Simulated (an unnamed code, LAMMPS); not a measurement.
# A ladder of settings on amorphous 29Ga2O3-71GeO2 (mol %) (86 atoms)

One fixed geometry of amorphous 29Ga2O3-71GeO2 (mol %) (86 atoms) is solved on a ladder of settings. A setting counts as converged where the r.m.s. difference of forces stays under 1 % of the r.m.s. force.

Program: the unnamed code. Level of theory: Kohn-Sham DFT, PBE, PAW (set soft_2), plane waves. Results are calculated unless marked as measured.

## Step 1: Starting point

The cell holds 86 atoms: 14 Ga, 17 Ge and 55 O. Cell: a = 10.758 Å, b = 10.758 Å, c = 10.758 Å, α = 90.0°, β = 90.0°, γ = 90.0°. 86 atoms (14 Fe, 17 Ge, 55 O) placed at random at 3.93 g/cm³, melted at 5000 K for 10 ps at fixed volume with the Morse and Coulomb pair potential with partial charges (Pedone, Malavasi, Menziani, Cormack and Segre, J. Phys. Chem. B 110, 11780 (2006)). Quenched from 5000 K to 300 K at 100 K/ps and fixed volume, held 5 ps, then minimised at fixed cell. Then Fe was replaced by Ga and the cell scaled by 1.006 (the potential has no terms for the new elements, so the cell is a start for a DFT relaxation).

Limits known from the start: The quench rate of 100 K/ps is many orders above laboratory rates, so the cell is likely richer in defects and strain than a real sample. The network of bonds at the start is that of the classical potential that made the cell, and needn't be the one that DFT or experiment would give. Only the Γ point is sampled in the main run, in a cell whose shortest periodic width is 11 Å.

## Step 2: Making the structure

A classical potential makes the cell.

This step: classical MD, Morse and Coulomb pair potential with partial charges (Pedone, Malavasi, Menziani, Cormack and Segre, J. Phys. Chem. B 110, 11780 (2006)) (LAMMPS 22 Jul 2025 - Update 4).

in.lmp reads:

```
# melt-quench of Fe14Ge17O55
units metal
atom_style charge
boundary p p p
region box block 0 10.6938 0 10.6938 0 10.6938
create_box 3 box
mass 1 55.8450   # Fe
mass 2 72.6300   # Ge
mass 3 15.9990   # O
create_atoms 1 random 14 207841 NULL overlap 1.5 maxtry 2000
create_atoms 2 random 17 207848 NULL overlap 1.5 maxtry 2000
create_atoms 3 random 55 207855 NULL overlap 1.5 maxtry 2000
pair_style hybrid/overlay pedone 5.5 coul/long 8.0
pair_coeff * * coul/long
pair_coeff 1 3 pedone 0.418981 1.620376 2.382183 2   # Fe-O
pair_coeff 2 3 pedone 0.158118 2.294230 2.261313 5   # Ge-O
pair_coeff 3 3 pedone 0.042395 1.379316 3.618701 22   # O-O
set type 1 charge 1.8
set type 2 charge 2.4
set type 3 charge -1.2
kspace_style pppm 1.0e-4
neigh_modify delay 0 every 1 check yes
thermo_style custom step time temp pe press density
thermo_modify norm yes
timestep 0.002
thermo 100
min_style cg
minimize 1e-4 1e-4 200 2000
reset_timestep 0
velocity all create 5000 207842 mom yes dist gaussian
fix lim all nve/limit 0.05
fix lan all langevin 5000 5000 0.2 207843 zero yes
thermo 500
run 1000 post no
# [... 10 lines left out ...]
thermo 1250
fix md all nvt temp 300 300 0.2
run 2500 post no
unfix md
thermo 100
min_style cg
minimize 0 1e-3 2000 20000
write_dump all custom glass.dump id type xs ys zs modify sort id
```

Started as:

```bash
> lmp -in in.lmp -log none -nocite
```

Numbers of over 12 decimals in the logs are rounded to 6 here.

The log of the run:

```text
LAMMPS (22 Jul 2025 - Update 4)
Created orthogonal box = (0 0 0) to (10.6938 10.6938 10.6938)
Created 14 atoms
Created 17 atoms
Created 55 atoms
PPPM initialization ...
  G vector (1/distance) = 0.38418103
  grid = 12 12 12
  estimated relative force accuracy = 5.4189305e-05
   Step          Time           Temp          PotEng         Press         Density
         0   0              0             -1.3495158      670904.34      3.933002
        96   0.192          0             -14.93874      -47965.146      3.933002
Minimization stats:
  Stopping criterion = energy tolerance
  Energy initial, next-to-last, final =
     -1.34951577761751  -14.9376478747814  -14.9387396205728
  Force two-norm initial, final = 295.58315 1.6642801
  Iterations, force evaluations = 96 125
   Step          Time           Temp          PotEng         Press         Density
         0   0              5000          -14.93874       16.649203      3.933002
       500   1              2570.3583     -14.724752     -26439.401      3.933002
      1000   2              2422.0689     -14.786837      5719.5625      3.933002
   Step          Time           Temp          PotEng         Press         Density
[... 2 lines left out ...]
      2499   4.998          4553.7923     -14.252058     -50292.979      3.933002
      3332   6.664          4599.713      -14.171441     -7210.9057      3.933002
      4165   8.33           5746.048      -14.171799      34137.46       3.933002
      4998   9.996          4778.3983     -14.171165     -16253.498      3.933002
      5831   11.662         5068.464      -14.27547      -29607.095      3.933002
[... 1 line left out ...]
   Step          Time           Temp          PotEng         Press         Density
[... 12 lines left out ...]
   Step          Time           Temp          PotEng         Press         Density
[... 2 lines left out ...]
     31250   62.5           342.14125     -15.075061     -52285          3.933002
     32000   64             315.84532     -15.078752     -57512.79       3.933002
   Step          Time           Temp          PotEng         Press         Density
     32000   64             315.84532     -15.078752     -57512.79       3.933002
     32011   64.022         315.84532     -15.115326     -55131.352      3.933002
Minimization stats:
  Stopping criterion = linesearch alpha is zero
  Energy initial, next-to-last, final =
     -15.0787518950567  -15.1153260278189  -15.1153260278189
  Force two-norm initial, final = 12.14241 0.80350325
  Iterations, force evaluations = 11 57
```

## Step 3: Plane-wave single point

This run is the reference for what follows, at a cutoff of 420 eV.

input.yaml reads:

```yaml
crystal:
  lattice:
    - [10.75796, 0.0, 0.0]
    - [0.0, 10.75796, 0.0]
    - [0.0, 0.0, 10.75796]
  atoms:
    - { symbol: Ga, position: [0.6345, 0.54489, 0.97146] }
    - { symbol: Ga, position: [0.30862, 0.84131, 0.55117] }
    - { symbol: Ga, position: [0.62842, 0.28034, 0.4437] }
    - { symbol: Ga, position: [0.32419, 0.45639, 0.0544] }
    - { symbol: Ga, position: [0.28178, 0.68774, 0.24669] }
    - { symbol: Ga, position: [0.55337, 0.63675, 0.55524] }
    - { symbol: Ga, position: [0.06543, 0.63704, 0.07573] }
    - { symbol: Ga, position: [0.427, 0.536, 0.79976] }
    - { symbol: Ga, position: [0.38802, 0.9529, 0.32077] }
    - { symbol: Ga, position: [0.39164, 0.74315, 0.99996] }
    - { symbol: Ga, position: [0.52467, 0.47825, 0.26315] }
    - { symbol: Ga, position: [0.71003, 0.02659, 0.32408] }
    - { symbol: Ga, position: [0.89778, 0.93212, 0.12121] }
    - { symbol: Ga, position: [0.63112, 0.75135, 0.27495] }
    - { symbol: Ge, position: [0.06261, 0.58774, 0.40559] }
    - { symbol: Ge, position: [0.77308, 0.02046, 0.61215] }
    - { symbol: Ge, position: [0.49204, 0.17631, 0.16393] }
    - { symbol: Ge, position: [0.30467, 0.21, 0.83891] }
    - { symbol: Ge, position: [0.87208, 0.15597, 0.8713] }
    - { symbol: Ge, position: [0.17088, 0.76297, 0.81733] }
    - { symbol: Ge, position: [0.22444, 0.98464, 0.05195] }
    - { symbol: Ge, position: [0.33824, 0.43554, 0.49016] }
    - { symbol: Ge, position: [0.8635, 0.74756, 0.58087] }
    - { symbol: Ge, position: [0.8666, 0.73635, 0.90179] }
    - { symbol: Ge, position: [0.2239, 0.14145, 0.54311] }
    - { symbol: Ge, position: [0.59763, 0.2797, 0.77815] }
    - { symbol: Ge, position: [0.61184, 0.90288, 0.03775] }
    - { symbol: Ge, position: [0.55771, 0.82883, 0.75298] }
    - { symbol: Ge, position: [0.80771, 0.50891, 0.26273] }
    - { symbol: Ge, position: [0.00775, 0.35399, 0.07477] }
    - { symbol: Ge, position: [0.04232, 0.11176, 0.27866] }
    - { symbol: O, position: [0.87656, 0.77388, 0.74176] }
    - { symbol: O, position: [0.70631, 0.41328, 0.34983] }
    - { symbol: O, position: [0.32217, 0.01817, 0.50204] }
    - { symbol: O, position: [0.19203, 0.88454, 0.92718] }
    - { symbol: O, position: [0.61762, 0.30338, 0.62164] }
    - { symbol: O, position: [0.30721, 0.67663, 0.82337] }
    - { symbol: O, position: [0.49254, 0.86824, 0.89891] }
    - { symbol: O, position: [0.60959, 0.17806, 0.27663] }
    - { symbol: O, position: [0.93996, 0.77514, 0.05395] }
    - { symbol: O, position: [0.36957, 0.11283, 0.24621] }
    - { symbol: O, position: [0.1099, 0.11774, 0.42417] }
    - { symbol: O, position: [0.79283, 0.59822, 0.92563] }
    - { symbol: O, position: [0.46521, 0.79771, 0.61768] }
    - { symbol: O, position: [0.13435, 0.45288, 0.06349] }
    - { symbol: O, position: [0.30777, 0.37167, 0.87215] }
    - { symbol: O, position: [0.72305, 0.9134, 0.16925] }
    - { symbol: O, position: [0.54086, 0.77136, 0.11523] }
    - { symbol: O, position: [0.03989, 0.2455, 0.19001] }
    - { symbol: O, position: [0.54875, 0.05212, 0.07218] }
    - { symbol: O, position: [0.89314, 0.04949, 0.27587] }
    - { symbol: O, position: [0.7274, 0.83614, 0.93954] }
    - { symbol: O, position: [0.53106, 0.63666, 0.37542] }
    - { symbol: O, position: [0.96358, 0.27323, 0.9411] }
    - { symbol: O, position: [0.72158, 0.21498, 0.85801] }
    - { symbol: O, position: [0.46477, 0.38174, 0.40404] }
    - { symbol: O, position: [0.56936, 0.66874, 0.77827] }
    - { symbol: O, position: [0.87187, 0.09167, 0.71904] }
    - { symbol: O, position: [0.41639, 0.51827, 0.60997] }
    - { symbol: O, position: [0.2719, 0.29362, 0.52317] }
    - { symbol: O, position: [0.71628, 0.10929, 0.48997] }
    - { symbol: O, position: [0.26669, 0.12182, 0.97232] }
    - { symbol: O, position: [0.94602, 0.48844, 0.36339] }
    - { symbol: O, position: [0.89901, 0.45891, 0.13176] }
    - { symbol: O, position: [0.35763, 0.53175, 0.22244] }
    - { symbol: O, position: [0.65182, 0.52304, 0.14948] }
    - { symbol: O, position: [0.57365, 0.423, 0.8437] }
    - { symbol: O, position: [0.46038, 0.19537, 0.7974] }
    - { symbol: O, position: [0.72224, 0.67562, 0.56009] }
    - { symbol: O, position: [0.99339, 0.68132, 0.51516] }
    - { symbol: O, position: [0.78695, 0.66999, 0.28505] }
    - { symbol: O, position: [0.10507, 0.00437, 0.1633] }
    - { symbol: O, position: [0.24096, 0.6797, 0.06952] }
    - { symbol: O, position: [0.21188, 0.53226, 0.449] }
    - { symbol: O, position: [0.45144, 0.57105, 0.98645] }
    - { symbol: O, position: [0.30692, 0.79918, 0.37893] }
    - { symbol: O, position: [0.09874, 0.66007, 0.26427] }
    - { symbol: O, position: [0.18528, 0.82397, 0.67047] }
    - { symbol: O, position: [0.56121, 0.91202, 0.34871] }
    - { symbol: O, position: [0.32772, 0.89343, 0.13907] }
    - { symbol: O, position: [0.89248, 0.04062, 0.98099] }
    - { symbol: O, position: [0.45419, 0.32265, 0.11444] }
    - { symbol: O, position: [0.22234, 0.15054, 0.70905] }
    - { symbol: O, position: [0.65422, 0.94478, 0.6948] }
    - { symbol: O, position: [0.04985, 0.67687, 0.88009] }
    - { symbol: O, position: [0.83707, 0.89893, 0.52535] }
kpoints:
  mp_grid: { grid: [1, 1, 1] }
hamiltonian:
  xc: pbe
scf:
  occupations: { method: fermi_dirac, width: 0.025 }
output:
  forces: true
  stress: true
  populations: true
  dos:
    method: { smearing: { sigma: 0.1 } }
    de: 0.1
    projected: { site_lists: { Ga: [Ga], Ge: [Ge], O: [O] } }
  eigenvalues: true
  write_density: true
  write_potential: true
  volumetric_format: npy
```

Started as:

```bash
> dft run input.yaml --threads 4 --pin off --max-ram 8192MiB --backend cpu --events-out ev --progress --plain --runs-dir out
```

The log of the run:

```text
Engine: dft, aarch64-unknown-linux-gnu
Pseudopotentials: kind: paw
Pseudopotential: Ga, paw, valence charge 13, recommended cutoff 420 eV (normal), Ga.paw
Pseudopotential: Ge, paw, valence charge 14, recommended cutoff 420 eV (normal), Ge.paw
Pseudopotential: O, paw, valence charge 6, recommended cutoff 420 eV (normal), O.paw
[... 5 lines on functional and potentials left out ...]
Crystal: 86 atoms, lattice volume = 1245.059 Å³
Basis set: ecut = 420 eV, 24303 PW (Γ), exchange–correlation on 144×144×144 points (8 copies of the dense FFT grid, shifted against one another)
Bands: 461, of which v1, the nominal top of the filled ones, is band 375 counted from 1 (374 counted from 0)
Symmetry: 1 space group operations
Space group: P1 (ITA 1), of the structure as read, at distance tolerance 1.1e-4 Å
k-points: 1
[... 7 lines on functional and potentials left out ...]
Initial density: superposition of atomic densities (neutral atoms: chi_scale 0, normalization atom), corrected by the library's trained network
Initial wavefunctions: pseudopotential atomic-orbital guess
Functional: x = pbe(κ = 0.804, μ = 0.219515), c = pbe(β = 0.066725)
SCF iter   1: F=—  HF=-157175.757168 eV  |F-HF|=—  |Δ(HF+E_count)|=         —  Δρ=2.89e-3  dr2=1.08e-1  ethr=1.77e-3  ⟨swp⟩=6.0  Hψ=1683  notcnv=0  defer=65
preconditioner: auto → Resta (q_TF=auto, 2.507 Å⁻¹)  ε∞=3.3  [insulator: Δε(μ)=1.100 eV  Ē_g=19.041 eV  σ=0.025 eV  W_gap=1.00  n_scr=340 (ndim 8)  ℏωp=28.8 eV  f_vac=0.222  D(μ)=0.00/eV (n_scr^D=0)  ε∞_Penn≈3.3]
SCF iter   2: F=—  HF=-157175.754824 eV  |F-HF|=—  |Δ(HF+E_count)|=   2.34e-3  Δρ=1.53e-3  dr2=2.16e-2  ethr=1.45e-5  ⟨swp⟩=2.0  Hψ=830  notcnv=0  defer=77
SCF iter   3: F=—  HF=-157175.756470 eV  |F-HF|=—  |Δ(HF+E_count)|=   1.65e-3  Δρ=6.78e-4  dr2=6.74e-3  ethr=2.87e-6  ⟨swp⟩=2.0  Hψ=665  notcnv=0  defer=77
SCF iter   4: F=—  HF=-157175.756252 eV  |F-HF|=—  |Δ(HF+E_count)|=   2.18e-4  Δρ=1.97e-4  dr2=5.49e-4  ethr=8.99e-7  ⟨swp⟩=2.0  Hψ=627  notcnv=0  defer=77
SCF iter   5: F=—  HF=-157175.756373 eV  |F-HF|=—  |Δ(HF+E_count)|=   1.21e-4  Δρ=1.27e-4  dr2=1.98e-4  ethr=7.31e-8  ⟨swp⟩=2.0  Hψ=650  notcnv=0  defer=77
SCF iter   6: F=—  HF=-157175.756360 eV  |F-HF|=—  |Δ(HF+E_count)|=   1.25e-5  Δρ=3.68e-5  dr2=1.81e-5  ethr=2.64e-8  ⟨swp⟩=2.0  Hψ=650  notcnv=0  defer=77
SCF iter   7: F=—  HF=-157175.757902 eV  |F-HF|=—  |Δ(HF+E_count)|=   1.54e-3  Δρ=1.85e-5  dr2=4.55e-6  ethr=2.41e-9  ⟨swp⟩=2.0  Hψ=836  notcnv=0  defer=77
SCF iter   8: F=—  HF=-157175.757903 eV  |F-HF|=—  |Δ(HF+E_count)|=   1.07e-6  Δρ=7.66e-6  dr2=8.27e-7  ethr=6.07e-10  ⟨swp⟩=2.0  Hψ=671  notcnv=0  defer=77
SCF iter   9: F=—  HF=-157175.757903 eV  |F-HF|=—  |Δ(HF+E_count)|=   8.51e-8  Δρ=3.22e-6  dr2=1.49e-7  ethr=1.10e-10  ⟨swp⟩=2.0  Hψ=734  notcnv=0  defer=77
SCF iter  10: F=-157175.757903 eV  HF=-157175.757903 eV  |F-HF|=3.97e-8  |Δ(HF+E_count)|=   3.72e-8  Δρ=1.46e-6  dr2=3.24e-8  ethr=1.33e-11  ⟨swp⟩=15.0  Hψ=3385  notcnv=0
SCF 1 converged in 10 iterations: F = -157175.757903 eV  dr2 = 3.24e-8
  greatest PAW one-centre occupation: 0.999 electrons in one spin orbital (limit 2), on the Ge atom at site 26 (counted from 0), in its partial waves of l = 2
WARN: The input density's exchange-correlation potential varies sharply where the density is thin. Do not read a vacuum level from v_tot or v_xc, or from such a field of the output density. On a cell that repeats whose density bears no net charge and no dipole along the vacuum's axis use v_es (v_loc + v_h of the components); [...]
SCF converged after 10 iterations
Free energy (F): -157175.757903 eV
Harris-Foulkes:  -157175.757903 eV  (|F-HF|=3.97e-8)
Internal energy: -157175.757903 eV  (E = F + TS)
E sigma→0 (E₀):  -157175.757903 eV
Fermi energy:    4.901670 eV
--- Per-component energies (eV) ---
  E_band       = -5795.806398
  E_kinetic    = 13112.229655
  E_local      = -117522.765871  (includes V_loc(G=0)·N_el)
  E_nonlocal   = 15951.011389
  E_hartree    = 51564.731174
  E_xc         = -6222.460567
  E_vxc        = -6984.789645  (∫ρ·V_xc dr)
  E_paw        = -71143.105561  (= ΣΔE_a)
  E_vpaw       = -13481.080627  (= ΣTr[D̂ρ^β])
  E_aug_tail   = 0.139081  (compensation charges beyond the density's cutoff)
  E_ewald      = -42915.537202
  E_smearing   = -0.000000  (= −TS)
  E_closure    = -0.000000  (closes the sum)
  Σ components = -157175.757903   (vs F -157175.757903, Δ=0.00e0)
--- Forces (eV/Å), atoms counted from 1 ---
  atom   1  Ga     0.87063090    -0.03797018     0.23912954
  atom   2  Ga    -0.21514477     0.35675591     1.08663984
  atom   3  Ga     0.22243823     0.37472055     0.52363349
  atom   4  Ga     0.11033267    -0.85300549     0.18795462
  atom   5  Ga    -0.96002067    -0.42345716    -0.09367782
  atom   6  Ga     0.58799120     0.88748705    -0.39532549
  atom   7  Ga     0.67376280     0.31172699    -0.19923419
  atom   8  Ga    -0.10652815     0.29472205    -0.12772306
  atom   9  Ga     0.56441702     0.84162010    -1.07685595
  atom  10  Ga    -0.00280213     0.45465201    -0.52651524
  atom  11  Ga     0.26921528     0.46063756     0.47921333
  atom  12  Ga    -1.34397007     0.30786042    -0.42545438
  atom  13  Ga    -0.63029642     1.23247970    -0.97406276
  atom  14  Ga    -0.20564521    -0.22820668     0.33389689
[...]
atom  85  O     -1.35354737    -1.33615127     0.88171495
  atom  86  O      0.92689971     0.59291662    -1.25685881
  max |Σ_I F_I| component: 1.36e-5 eV/Å
--- Stress (GPa, compression-positive) ---
       -1.550599       0.333822      -0.504693
        0.333822      -0.765396      -1.021285
       -0.504693      -1.021285      -4.102962
  P = ⅓ Tr σ = -2.1397 GPa (-21.397 kbar)
--- Band table (eV) ---
  k-point 0: bands = ["-20.5896", "-20.5280", "-20.5031", "-20.4812", [... 445 levels ...], "13.5802", "13.6399", "13.7180", "13.7409", "13.7834", "13.8070", "13.8937", "13.9762", "14.0080", "14.0408", "14.0976", "14.1653"]
--- Löwdin populations: 86 sites ---
  site symbol       q [e]
     0     Ga     11.9188
     1     Ga     11.9036
     2     Ga     11.9227
[...]
85      O      6.7427
  spilling = 0.004302 (of n_electrons = 750.000000)
```

Elapsed: 32 s, on 4 threads of Arm Neoverse V1, shared host; peak memory 1.8 GiB.

Reading the cycles: dr2 is the Hartree energy of the density residual (eV), the measure of convergence; HF is the Harris–Foulkes estimate of the energy, which meets the free energy F at convergence.

The program notes that the exchange-correlation potential is rough where the density is thin.

Numbers from this run:

| Property | Result |
| --- | --- |
| free energy | -157175.7579 eV |
| free energy per atom | -1827.6251 eV/atom |
| SCF cycles | 10 |
| pressure | -2.14 GPa |
| r.m.s. force component | 0.8624 eV/Å |
| longest force | 3.349 eV/Å |
| Fermi energy | 4.902 eV |
| gap (highest filled to lowest empty level) | 1.028 eV |
| spilling of the projection | 0.004302 |

The r.m.s. force component of 0.86 eV/Å and the pressure of -2.1 GPa set the scale for the differences below.

(Part 1 of 4 ends here.)

[Logs are printed without paths, hosts, clocks, repeated set-up lines and the standing remarks that a program may print on its own settings, such as how far it seeks lower states.]

[Hosts, paths, dates, database ids (printed as entryN), source tags and the programs' standing remarks are cut or masked in the printed files.]
